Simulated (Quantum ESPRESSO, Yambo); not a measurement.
**CdSe (F-43m): changed settings of a GW run in Yambo**

A base run on CdSe (F-43m), then changed inputs.

Main program and level: Yambo 5.3.0; PBE and many-body steps on it, plane waves.

This is a report of a sequence of runs, with most program output left out.

**1. Starting point**

Symmetry: F-43m, No. 216, cubic system. The conventional cell has a = 6.141 Å, b = 6.141 Å, c = 6.141 Å, α = 90.00°, β = 90.00°, γ = 90.00°. Nearest to Cd lie 4 Se at 2.66 Å. Se has 4 Cd at 2.66 Å nearest. Farther neighbours and most contacts between anions are not listed.

As a file:

```cif
data_structure
_symmetry_space_group_name_H-M 'P 1'
_symmetry_Int_Tables_number 1
_cell_length_a 4.3420
_cell_length_b 4.3420
_cell_length_c 4.3420
_cell_angle_alpha 60.000
_cell_angle_beta 60.000
_cell_angle_gamma 60.000
_cell_volume 57.88
loop_
_atom_site_label
_atom_site_type_symbol
_atom_site_fract_x
_atom_site_fract_y
_atom_site_fract_z
_atom_site_occupancy
Cd1 Cd 0.00000 0.00000 0.00000 1
Se2 Se 0.75000 0.75000 0.75000 1
```

The cell and positions are those that the Materials Project relaxed with its own functionals (PBE, PBE+U or r2SCAN), kept fixed.

**2. Base**

This step: Yambo 5.3.0; G0W0 on PBE, plane waves, norm-conserving pseudopotentials.

G0W0 replaces the xc potential by the self-energy, built once from these orbitals. Only a window of levels is corrected, while the sums run over the empty bands that the input names.

gw2.in

```
HF_and_locXC
gw0
dyson
ppa
em1d
rim_cut
RandQpts= 1000000
RandGvec= 1 RL
EXXRLvcs= 104 Ry
VXCRLvcs= 416 Ry
Chimod= "HARTREE"
% BndsRnXp
 1 | 173 |
%
NGsBlkXp= 15.5 Ry
% LongDrXp
 1 | 1 | 1 |
%
% GbndRnge
 1 | 173 |
%
DysSolver= "n"
ExtendOut
PPAPntXp= 27.21138 eV
% QPkrange
 1 | 1 | 21 | 24 |
%
```

Run with:

```bash
OMP_NUM_THREADS=1 mpirun -n 8 yambo -F gw2.in -J gw2 -C gw2 > gw2.log
```

Wall time 4.5 min (8 MPI ranks of Arm Neoverse V1, shared host); peak memory 4.7 GiB; 36 min of CPU time.

This step gave:

```
G0W0 gap on the points computed              : 1.191 eV
starting gap on the mesh                     : 0.5509 eV
k of the valence top                         : 0, 0, 0
k of the conduction bottom                   : 0, 0, 0
least direct G0W0 gap on the computed points : 1.191 eV
Z at the valence top                         : 0.7899
Z at the conduction bottom                   : 0.8117
```

The gap on the mesh goes from 0.55 eV to 1.19 eV, a correction of +0.64 eV.

**3. Core charge in Vxc**

gw6.in, as its differences from gw2.in of step 2:

```diff
@@ -27 +27,2 @@
 %
+UseNLCC
```

Run with:

```bash
OMP_NUM_THREADS=1 mpirun -n 8 yambo -F gw6.in -J gw6,gw2_W -C gw6 > gw6.log
```

It took 54 s on 8 MPI ranks; peak memory 4.6 GiB; 7.2 min of CPU time.

This step gave:

```yaml
g0w0_gap_on_the_points_computed: 1.262 eV
starting_gap_on_the_mesh: 0.5509 eV
k_of_the_valence_top: 0, 0, 0
k_of_the_conduction_bottom: 0, 0, 0
least_direct_g0w0_gap_on_the_computed_points: 1.262 eV
z_at_the_valence_top: 0.7899
z_at_the_conduction_bottom: 0.8117
```

Against G0W0 in Yambo (4×4×4 mesh, 173 bands, screening to 210.9 eV, Godby-Needs plasmon pole), the gap moves by +0.070 eV.

**4. Exchange cutoff**

gw7.in

```
HF_and_locXC
gw0
dyson
ppa
em1d
rim_cut
RandQpts= 1000000
RandGvec= 1 RL
EXXRLvcs= 26 Ry
VXCRLvcs= 416 Ry
Chimod= "HARTREE"
% BndsRnXp
 1 | 173 |
%
NGsBlkXp= 15.5 Ry
% LongDrXp
 1 | 1 | 1 |
%
% GbndRnge
 1 | 173 |
%
DysSolver= "n"
ExtendOut
PPAPntXp= 27.21138 eV
% QPkrange
 1 | 1 | 21 | 24 |
%
```

Run with:

```bash
OMP_NUM_THREADS=1 mpirun -n 8 yambo -F gw7.in -J gw7,gw2_W -C gw7 > gw7.log
```

Run time: 54 s. Hardware: 8 MPI ranks; peak memory 4.6 GiB.

Numbers from this step:

* G0W0 gap on the points computed: 0.9450 eV
* starting gap on the mesh: 0.5509 eV
* k of the valence top: 0, 0, 0
* k of the conduction bottom: 0, 0, 0
* least direct G0W0 gap on the computed points: 0.9450 eV
* Z at the valence top: 0.7899
* Z at the conduction bottom: 0.8117

**5. One G vector of screening**

gw8.in

```
HF_and_locXC
gw0
dyson
ppa
em1d
rim_cut
RandQpts= 1000000
RandGvec= 1 RL
EXXRLvcs= 104 Ry
VXCRLvcs= 416 Ry
Chimod= "HARTREE"
% BndsRnXp
 1 | 173 |
%
NGsBlkXp= 1 RL
% LongDrXp
 1 | 1 | 1 |
%
% GbndRnge
 1 | 173 |
%
DysSolver= "n"
ExtendOut
PPAPntXp= 27.21138 eV
% QPkrange
 1 | 1 | 21 | 24 |
%
```

Run with:

```bash
OMP_NUM_THREADS=1 mpirun -n 8 yambo -F gw8.in -J gw8 -C gw8 > gw8.log
```

The job ended after 1.7 min (8 MPI ranks; peak memory 4.5 GiB; 14 min of CPU time).

The run ended normally, though the input holds a fault or crude settings.

The fault put into this input: one G vector of screening. It printed a gap of 2.01 eV, an artefact of the input.

**6. Side by side**

Times are wall times on 8 MPI ranks of Arm Neoverse V1, shared host, good to a factor of about two.

| run | mesh | bands | screening cutoff (eV) | DFT gap (eV) | gap on the mesh (eV) | direct (eV) | time |
| --- | --- | --- | --- | --- | --- | --- | --- |
| base | 4×4×4 | 173 | 210.9 | 0.551 | 1.191 | 1.191 | 4.5 min |
| core charge in Vxc | 4×4×4 | 173 | 210.9 | 0.551 | 1.262 | 1.262 | 54 s |
| exchange cutoff | 4×4×4 | 173 | 210.9 | 0.551 | 0.945 | 0.945 | 54 s |

**7. Results**

```yaml
base: 1.191 eV
core_charge_in_vxc: 1.262 eV
exchange_cutoff: 0.945 eV
known_limits: not at the basis limit; no spin-orbit coupling; coarse k mesh
```

What this shows: Core charge in Vxc: +0.070 eV against base (keys changed: UseNLCC). Exchange cutoff: −0.246 eV against base (keys changed: EXXRLvcs). Bands and cutoff are finite, so the gap is not at the basis limit. The miss can reach some tenths of an eV and take either sign; the mesh is an error of its own. In the G0W0 runs levels were corrected at 1 k point alone, so a gap called «on the mesh» is the least over those, and an edge elsewhere would be missed. The 4×4×4 mesh is coarse for this cell, which bears on the long-range parts of exchange and screening. The many-body steps are scalar-relativistic: spin-orbit coupling is not in them.

[Paths, hosts, dates, memory and timing lines, banners, echoed tables and standing remarks are left out of the program output.]

[Logs are printed without paths, hosts, clocks, repeated set-up lines and the standing remarks that a program may print on its own settings, such as how far it seeks lower states.]

[Runs of the session that timed out or met a known fault of the program may be left out.]

[Hosts, paths, dates, database ids (printed as entryN), source tags and the programs' standing remarks are cut or masked in the printed files.]

[This study's Quantum ESPRESSO runs used version 7.5.]
